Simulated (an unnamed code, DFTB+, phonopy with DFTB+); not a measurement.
# WN2 (P-6m2): a ladder of cost for phonons, part 2 of 4

Aim: how near do cheap force models come to DFT for the phonons of WN2 (P-6m2)?

unnamed code; DFT LDA, scalar-relativistic, plane waves, PAW (first level; the others are named where they enter).

So far. Step 4 (Relaxation): Little changed from the start: no atom moved by 0.005 Å and no cell edge by 0.1 %. Step 5 (Tight relaxation): The pressure is down to 6.7e-4 GPa, small enough for phonons.

**6. Linear response in the unnamed code**

Linear response needs no supercell and no finite shift, so it serves as the reference. The response to a field is asked too, for the Born charges and infrared strengths. Its interpolated bands hold the LO-TO term, so only solved modes are compared with the displaced cells.

File input.yaml:

```yaml
crystal:
  lattice:
    - [2.8777991874, 0.0, 0.0]
    - [-1.4388995937, 2.4922472032, 0.0]
    - [0.0, 0.0, 3.8673214058]
  atoms:
    - { symbol: W, position: [0.6666666667, 0.3333333333, 0.5] }
    - { symbol: "N", position: [0.0, 0.0, 0.8195122292] }
    - { symbol: "N", position: [0.0, 0.0, 0.1804877708] }
kpoints:
  mp_grid: { grid: [9, 9, 9] }
hamiltonian:
  xc: lda
scf:
  occupations: { method: fixed }
output:
  eigenvalues: true
phonons:
  method: dfpt
  dielectric: true
  rigid_motions: translations
  qmesh: [3, 3, 3]
  temperatures: { t_max: 1000, t_step: 50 }
  qpath:
    path:
      - [[0.0, 0.0, 0.0], [0.5, 0.0, 0.0], [0.33333333, 0.33333333, 0.0], [0.0, 0.0, 0.0], [0.0, 0.0, 0.5], [0.5, 0.0, 0.5], [0.33333333, 0.33333333, 0.5], [0.0, 0.0, 0.5]]
      - [[0.5, 0.0, 0.5], [0.5, 0.0, 0.0]]
      - [[0.33333333, 0.33333333, 0.5], [0.33333333, 0.33333333, 0.0]]
    npoints: 12
```

On the command line:

```sh
$ dft run input.yaml --threads 2 --pin off --max-ram 5120MiB --backend cpu --events-out ev --progress --plain --runs-dir out
```

Numbers of over 12 decimals in the logs are rounded to 6 here.

Log:

```text
Warning: phonons: the dynamical matrix that this run interpolates holds no multipole term above the dipole-dipole one, and a site of this crystal is no centre of inversion, so its interpolated transverse optical and acoustic branches and sound speeds can stay off near Gamma, and the density of states and the thermodynamics with them. What a run solves at a wave vector of phonons.qpoints, Gamma apart, where the deck admits one, is free of this, and under fd what a larger phonons.supercell samples
[...]
Crystal: 3 atoms, lattice volume = 27.737 Å³
Basis set: ecut = 420 eV, 529 PW (Γ), exchange–correlation on 40×40×54 points (8 copies of the dense FFT grid, shifted against one another)
Bands: 16, of which v1, the nominal top of the filled ones, is band 12 counted from 1 (11 counted from 0)
Symmetry: 12 space group operations
k-points: 205 of 729 (irreducible under 2 space group operations, time reversal used)
[...]
SCF iter   1: F=—  HF=-10879.216851 eV  |F-HF|=—  |Δ(HF+E_count)|=         —  Δρ=1.99e-2  dr2=1.04e-1  ethr=1.77e-3  ⟨swp⟩=4.8  Hψ=15534  notcnv=0  defer=343
[...]
SCF iter   8: F=-10879.195654 eV  HF=-10879.195654 eV  |F-HF|=4.91e-11  |Δ(HF+E_count)|=  3.27e-10  Δρ=6.89e-7  dr2=6.67e-11  ethr=1.00e-12  ⟨swp⟩=10.0  Hψ=21219  notcnv=0
SCF 1 converged in 8 iterations: F = -10879.195654 eV  dr2 = 6.67e-11
[...]
NSCF: frozen V_eff on 6 k-points
DFPT response loops at Γ: preconditioner auto → Resta (q_TF=auto, 2.663 Å⁻¹)  ε∞=6.7 (no band partly filled); β = 1.00, the filter's whole step (`scf.mixing.beta` (0.50) is not read by the response loops at its default; to damp them type it under 1.00, their step now; it binds the ground state too); Broyden in place of MSR1
── the response to a field inside a basis, on 10×10×10 k-points: an SCF that follows is theirs, and a resumed run solves both again ──
Bands: 13, of which v1, the nominal top of the filled ones, is band 12 counted from 1 (11 counted from 0)
k-points: 150 of 1000 (irreducible under 4 space group operations, time reversal used)
[...]
Eigensolver: Dense (150 Hₖ)
SCF iter   1: F=—  HF=-10879.199673 eV  |F-HF|=—  |Δ(HF+E_count)|=         —  Δρ=7.38e-4  dr2=2.31e-5  ethr=1.00e-1
[...]
SCF iter   4: F=-10879.199671 eV  HF=-10879.199671 eV  |F-HF|=9.17e-9  |Δ(HF+E_count)|=   2.46e-6  Δρ=2.52e-5  dr2=5.22e-8  ethr=5.24e-8
SCF 1 converged in 4 iterations: F = -10879.199671 eV  dr2 = 5.22e-8
[...]
WARN: field response: ε∞ stands inside a basis, on 10×10×10 points; the force constants stand on the 9×9×9 k-mesh, whose period is 11.56 times the interband length at k = (0.3333, 0.3333, 0.4444), direct gap 1.935 eV, under 14: take them and everything formed from them as unconverged, and compare with a denser kpoints.mp_grid
[...]
DFPT response loops at q = (0, 0, 0.333333) (fractional): preconditioner auto → Resta (q_TF=auto, 2.663 Å⁻¹)  ε∞=6.7 (no band partly filled); β = 1.00, the filter's whole step (`scf.mixing.beta` (0.50) is not read by the response loops at its default; to damp them type it under 1.00, their step now; it binds the ground state too); Broyden in place of MSR1
[...]
SCF converged after 8 iterations
Free energy (F): -10879.195654 eV
[...]
Internal energy: -10879.195654 eV  (E = F + TS)
E sigma→0 (E₀):  -10879.195654 eV
Fermi energy:    18.074259 eV
[...]
--- Band table (eV; the first three rows and the last of 205) ---
  k-point 0: bands = [... 8 lower, 11.8598, 15.9933, 15.9933, 16.8154, 19.4281, 19.4281, 21.7964, 22.5387]
  k-point 1: bands = [... 8 lower, 11.9288, 15.6996, 15.6996, 16.7225, 19.7048, 19.7048, 21.8422, 22.4994]
  k-point 2: bands = [... 8 lower, 12.1325, 15.0546, 15.0546, 16.3790, 20.2262, 20.2262, 22.0378, 22.4752]
  k-point 204: bands = [... 8 lower, 12.0063, 12.7263, 16.0592, 16.8675, 19.5973, 22.2339, 22.5833, 23.0855]
--- Phonons (Γ-DFPT): 4 representative perturbations + reference, on 205 of 729 k-points (Σ response iterations 12) ---
  k mesh reduced under 2 symmetry operations, with k and −k counted as one. Each operation leaves every solved perturbation unchanged. A smaller set is not considered because the run solves the response to a homogeneous field
  ASR residual: 2.936e-4 → 0.000e0 eV/Å²; symmetrization residual: 2.368e-6 eV/Å²
  ASR residual per site (eV/Å²): 2.34e-4 2.94e-4 2.94e-4
  Γ frequencies (cm⁻¹): 0.00 0.00 0.00 572.32 572.32 647.19 647.19 760.41 1126.54
  ε∞ (high-frequency dielectric tensor):
       14.497462     0.000000     0.000000
       -0.000000    14.497462     0.000000
        0.000000     0.000000    10.928964
  ε⁰ (static dielectric tensor: ions relaxed, cell fixed):
       14.535715     0.000000     0.000000
       -0.000000    14.535715     0.000000
        0.000000     0.000000    10.950288
  ε⁰ − ε∞ (ionic part):
        0.038253    -0.000000     0.000000
       -0.000000     0.038253     0.000000
        0.000000     0.000000     0.021324
  softest optical mode at Γ: 572.32 cm⁻¹; the repairs (sum rule, projections) moved no ω² at Γ by more than (2.47 cm⁻¹)²
  Born effective charges Z* (e; rows j = field, columns β = displacement):
    site 0:
         0.41436   -0.00000    0.00000
         0.00000    0.41436   -0.00000
         0.00000   -0.00000   -0.41105
    site 1:
        -0.20718    0.00000   -0.00000
        -0.00000   -0.20718   -0.00000
        -0.00000    0.00000    0.20552
    site 2:
        -0.20718    0.00000    0.00000
        -0.00000   -0.20718    0.00000
         0.00000   -0.00000    0.20552
  Z* charge neutrality: 4.708e-3 e pre-enforcement
  solved inside a basis spanned on kpoints, on 10×10×10 k-points, its susceptibility summed on 18×18×12: ε∞ is read to err by 4.8e-2, Z* by 1.9e-2 e (field_mesh: kpoints solves on kpoints); Z* is corrected for what the basis lacks
  optical modes at Γ without the LO–TO term, one row a degenerate level:
      ω (cm⁻¹)  modes    IR ((D/Å)²/amu)
        572.32      2             0.3259
        647.19      2             0.0000
        760.41      1             0.1603
       1126.54      1             0.0000
  optical modes at Γ + LO–TO along q̂ = [1.0000, 0.0000, 0.0000]:
      ω (cm⁻¹)  modes    IR ((D/Å)²/amu)
        572.32      1             0.1629
        573.08      1             0.1629
        647.19      2             0.0000
        760.41      1             0.1603
       1126.54      1             0.0000
  optical modes at Γ + LO–TO along q̂ = [0.0000, 1.0000, 0.0000]:
      ω (cm⁻¹)  modes    IR ((D/Å)²/amu)
        572.32      1             0.1629
        573.08      1             0.1629
        647.19      2             0.0000
        760.41      1             0.1603
       1126.54      1             0.0000
  optical modes at Γ + LO–TO along q̂ = [0.0000, 0.0000, 1.0000]:
      ω (cm⁻¹)  modes    IR ((D/Å)²/amu)
        572.32      2             0.3259
        647.19      2             0.0000
        761.15      1             0.1603
       1126.54      1             0.0000
--- Phonons (arbitrary-q DFPT): 6 irreducible q on the 3×3×3 mesh ---
  q = [0.0000, 0.0000, 0.0000] (star 1, of the zone-centre solve; hermiticity 9.00e-8, symmetrization 2.78e-8): -0.00 0.00 0.00 572.32 572.32 647.19 647.19 760.41 1126.54
  q = [0.0000, 0.0000, 0.3333] (star 2, 6 solved perturbations in 1485 linear systems a pass and spin channel, the states on 405 of 729 k-point pairs; hermiticity 5.60e-8, symmetrization 5.97e-8): 105.87 105.87 231.83 529.72 529.72 662.63 662.63 738.90 1113.83
[...]
q = [0.0000, 0.3333, 0.3333] (star 12, 9 solved perturbations on 405 of 729 k-point pairs; hermiticity 1.07e-7, symmetrization 2.18e-8): 183.75 212.95 257.17 545.80 557.23 666.57 676.20 731.01 1054.91
[...]
sum rule: each row above includes the acoustic sum rule's correction from the zone centre's row sums; it moved no ω² by more than (2.39 cm⁻¹)²
  mesh force constants: q→R imaginary residual 1.40e-16; ASR residual 2.936e-4 → 0.000e0 eV/Å²; symmetrization residual 5.684e-14 eV/Å²
  interpolated dispersion: 112 rows × 9 modes
  density of states and harmonic sums: on the 27×27×18 q-mesh, interpolated from the force constants of a 3×3×3 supercell (with the dipole–dipole term)
  largest difference from the sums on the solved wave vectors: F 2.13e-2 eV, S 3.08e-5 and C_V 9.55e-6 eV/K
  zero-point energy: 0.301349 eV/cell   skipped modes (ω ≤ 0): 3   left out of the sums: 2.54e-5 of the cell's modes: C_V's classical limit lies that fraction below 3 k_B per atom; for a crystal, a wire or a layer, F and S can be off by more, and a phonons.interpolated_qmesh denser along its periods is the remedy for the sampling
```

Wall time 2.8 min (2 threads of Intel Xeon Platinum 8488C (Sapphire Rapids), shared host); peak memory 1.3 GiB.

Worked out from the results:

```yaml
gap_on_the_k_mesh: 1.354 eV
sum_rule_residual_before_enforcement: 2.94e-4 eV/Å²
miss_of_the_charge_sum_rule: 0.004708 e
estimated_error_of_the_dielectric_tensor: 0.04777
estimated_error_of_the_born_charges: 0.01871 e
lowest_frequency_on_the_path: 0 cm⁻¹
share_of_modes_beyond_3i_cm_minus1_on_the_dense_interpolated_mesh: 0
mean_frequency: 540.1 cm⁻¹
debye_temperature_second_moment: 1126 K
logarithmic_mean_frequency: 457.1 cm⁻¹
highest_optical_zone_centre_mode_no_lo_to_term: 1127 cm⁻¹
lowest_optical_zone_centre_mode: 572.3 cm⁻¹
mean_high_frequency_dielectric_constant: 13.31
largest_born_charge_in_size_third_of_the_trace: 0.1393 e
```

Frequencies (cm⁻¹) at each irreducible wavevector; negative means imaginary. Frequencies by wavevector:

```csv
q (fractions),star,mode 1,mode 2,mode 3,mode 4,mode 5,mode 6,mode 7,mode 8,mode 9
0 0 0,1,0,0,0,572.3,572.3,647.2,647.2,760.4,1127
0 0 0.3333,2,105.9,105.9,231.8,529.7,529.7,662.6,662.6,738.9,1114
0 0.3333 0,6,161,188.6,256.4,543.2,587.7,638.1,674.2,715.7,1090
0 0.3333 0.3333,12,183.8,212.9,257.2,545.8,557.2,666.6,676.2,731,1055
0.3333 0.3333 0,2,243.9,248,264.2,527.5,577.8,611.6,684.4,710.5,1073
0.3333 0.3333 0.3333,4,217.2,230.8,264.6,553.3,565.8,668.2,687.5,716.8,1027
```

No LO-TO term; unit eigenvectors of the mass-weighted matrix. The modes at Γ (shares of kinetic energy by element, %):

```csv
mode,frequency (cm⁻¹),W %,N %
1,0.0,87,13
2,0.0,87,13
3,0.0,87,13
4,572.3,13,87
5,572.3,13,87
6,647.2,0,100
7,647.2,0,100
8,760.4,13,87
9,1126.5,0,100
```

Displacements in mode 5 (572.3 cm⁻¹), the largest set to 1:
```
W1   0.00 -0.15  0.00
N2   0.00  1.00  0.00
N3   0.00  1.00  0.00
```

Displacements in mode 8 (760.4 cm⁻¹), the largest set to 1:
```
W1   0.00  0.00 -0.15
N2   0.00  0.00  1.00
N3   0.00  0.00  1.00
```

Transverse modes. Lines of the infrared spectrum (strongest = 100):

```csv
position (cm⁻¹),label,"IR intensity ((D/Å)²/amu), degenerate modes summed, relative"
572,E',100
647,E'',0.0
760,A2'',49
1126,A1',0.0
```

The lowest mode on the 3×3×3 mesh, acoustic ones at Γ apart, lies at 106 cm⁻¹.

**7. Atoms to rest in the given cell, DFTB+ GFN1-xTB**

The cell is kept, and the atoms are brought to rest at this level, so that the force constants belong to its own geometry. Extended tight binding keeps a minimal basis and fitted matrix elements, to save cost against DFT; its parameters were fitted to molecules.

This step: GFN1-xTB tight binding, periodic (DFTB+ 25.1).

File relax.py:

```python
import os
import numpy as np
from ase.io import read, write
from ase.units import Rydberg
from ase.calculators.dftb import Dftb
from ase.constraints import FixSymmetry
from ase.optimize import BFGS

def calculator(label):
    return Dftb(label=label, directory=label, kpts={'size': (9, 9, 8), 'gamma': True}, Hamiltonian_='xTB', Hamiltonian_Method='GFN1-xTB', Hamiltonian_SCCTolerance=1e-8, Hamiltonian_MaxSCCIterations=200, Hamiltonian_Filling='Fermi { Temperature [K] = 300 }', Hamiltonian_Mixer='Broyden { MixingParameter = 0.1 }')

atoms = read('POSCAR')
atoms.set_constraint(FixSymmetry(atoms))
atoms.calc = calculator('relax')
opt = BFGS(atoms, trajectory='relax.traj')
if not opt.run(fmax=0.002, steps=60):
    raise RuntimeError('relaxation not converged')
print('cell', atoms.cell.cellpar().round(4), 'volume per atom', round(atoms.get_volume() / len(atoms), 4))
atoms.set_constraint()
if not os.environ.get('OMPI_COMM_WORLD_RANK', '0').strip('0'):
    write('POSCAR_relaxed', atoms, format='vasp', direct=True, parallel=False)
```

File POSCAR:

```
W  N 
 1.0000000000000000
     2.8777991873551230   -0.0000000000000000    0.0000000000000000
    -1.4388995936775615    2.4922472032397494    0.0000000000000000
     0.0000000000000000    0.0000000000000000    3.8673214058446055
 W   N  
   1   2
Direct
  0.6666666666666666  0.3333333333333333  0.5000000000000000
 -0.0000000000000000  0.0000000000000000  0.8195122291830317
 -0.0000000000000000 -0.0000000000000000  0.1804877708169683
```

On the command line:

```sh
$ OMP_NUM_THREADS=2 python relax.py
```

Log:

```text
[clock times left out]
Step          Energy          fmax
BFGS:    0     -238.379301        2.432064
BFGS:    1     -238.491144        0.854001
BFGS:    2     -238.509816        0.155799
BFGS:    3     -238.510522        0.013321
BFGS:    4     -238.510528        0.000240
cell [  2.8778   2.8778   3.8673  90.      90.     120.    ] volume per atom 9.2457
```

The steps of the relaxation:

```csv
step,energy less that of the first step (eV),largest force (eV/Å)
1,0.0000,2.4321
2,-0.1118,0.8540
3,-0.1305,0.1558
4,-0.1312,0.0133
5,-0.1312,0.0002
```

The atoms that moved most (Å):

```csv
atom,dx,dy,dz,length
N3,0.000,0.000,0.058,0.058
N2,0.000,0.000,-0.058,0.058
```

The relaxed structure:

```
W N
1.0
     2.87780    0.00000    0.00000
    -1.43890    2.49225    0.00000
     0.00000    0.00000    3.86732
W N
1 2
Direct
  0.66667 0.33333 0.50000
  0.00000 0.00000 0.80448
  0.00000 0.00000 0.19552
```

The free energy falls by 43.7 meV an atom, and the optimiser's largest gradient ends at 2.4e-4 eV/Å.

**8. Displaced cells, DFTB+ GFN1-xTB**

Moving one atom of a 3×3×3 supercell by 0.03 Å and reading all forces gives a row of force constants; symmetry keeps the number of cells small.

File forces.py:

```python
import os
import numpy as np
from ase.io import read, write
from ase.units import Rydberg
from ase.calculators.dftb import Dftb
from glob import glob

def calculator(label):
    return Dftb(label=label, directory=label, kpts={'size': (3, 3, 3), 'gamma': True}, Hamiltonian_='xTB', Hamiltonian_Method='GFN1-xTB', Hamiltonian_SCCTolerance=1e-8, Hamiltonian_MaxSCCIterations=200, Hamiltonian_Filling='Fermi { Temperature [K] = 300 }', Hamiltonian_Mixer='Broyden { MixingParameter = 0.1 }')

forces = []
for name in sorted(glob('POSCAR-*')):
    atoms = read(name, format='vasp')
    atoms.calc = calculator(name.replace('POSCAR', 'disp'))
    forces.append(atoms.get_forces())
    print(name, 'energy', round(atoms.get_potential_energy(), 6), 'eV  largest force', round(float(abs(forces[-1]).max()), 5), 'eV/A', flush=True)
np.save('forces.npy', np.array(forces))
```

File POSCAR:

```
W  N 
 1.0000000000000000
     2.8777991918070907    0.0000000000000000    0.0000000000000000
    -1.4388995959035453    2.4922472070952670    0.0000000000000000
     0.0000000000000000    0.0000000000000000    3.8673213999999998
 W   N  
   1   2
Direct
  0.6666666666666666  0.3333333333333333  0.5000000000000000
  0.0000000000000000  0.0000000000000000  0.8044801000000000
  0.0000000000000000  0.0000000000000000  0.1955199000000000
```

File displace.py:

```python
import phonopy
from phonopy.interface.calculator import read_crystal_structure, write_supercells_with_displacements
cell, info = read_crystal_structure('POSCAR', interface_mode='vasp')
ph = phonopy.Phonopy(cell, supercell_matrix=[3, 3, 3], primitive_matrix='P')
ph.generate_displacements(distance=0.03)
write_supercells_with_displacements('vasp', ph.supercell, ph.supercells_with_displacements)
ph.save('phonopy_disp.yaml')
print(len(ph.supercells_with_displacements), 'displaced supercells of', len(ph.supercell), 'atoms')
```

On the command line:

```sh
$ python displace.py
$ OMP_NUM_THREADS=2 python forces.py
```

Log:

```text
POSCAR-001 energy -6439.746823 eV  largest force 2.16694 eV/A
POSCAR-002 energy -6439.771141 eV  largest force 0.80024 eV/A
POSCAR-003 energy -6439.77098 eV  largest force 0.79263 eV/A
```

The largest force components lie between 0.79 and 2.2 eV/Å.

[end of part 2 of 4]

[Host names and launcher messages were left out of these logs when they were recorded.]

[Logs are printed without paths, hosts, clocks, repeated set-up lines and the standing remarks that a program may print on its own settings, such as how far it seeks lower states.]

[Hosts, paths, dates, database ids (printed as entryN), source tags and the programs' standing remarks are cut or masked in the printed files.]
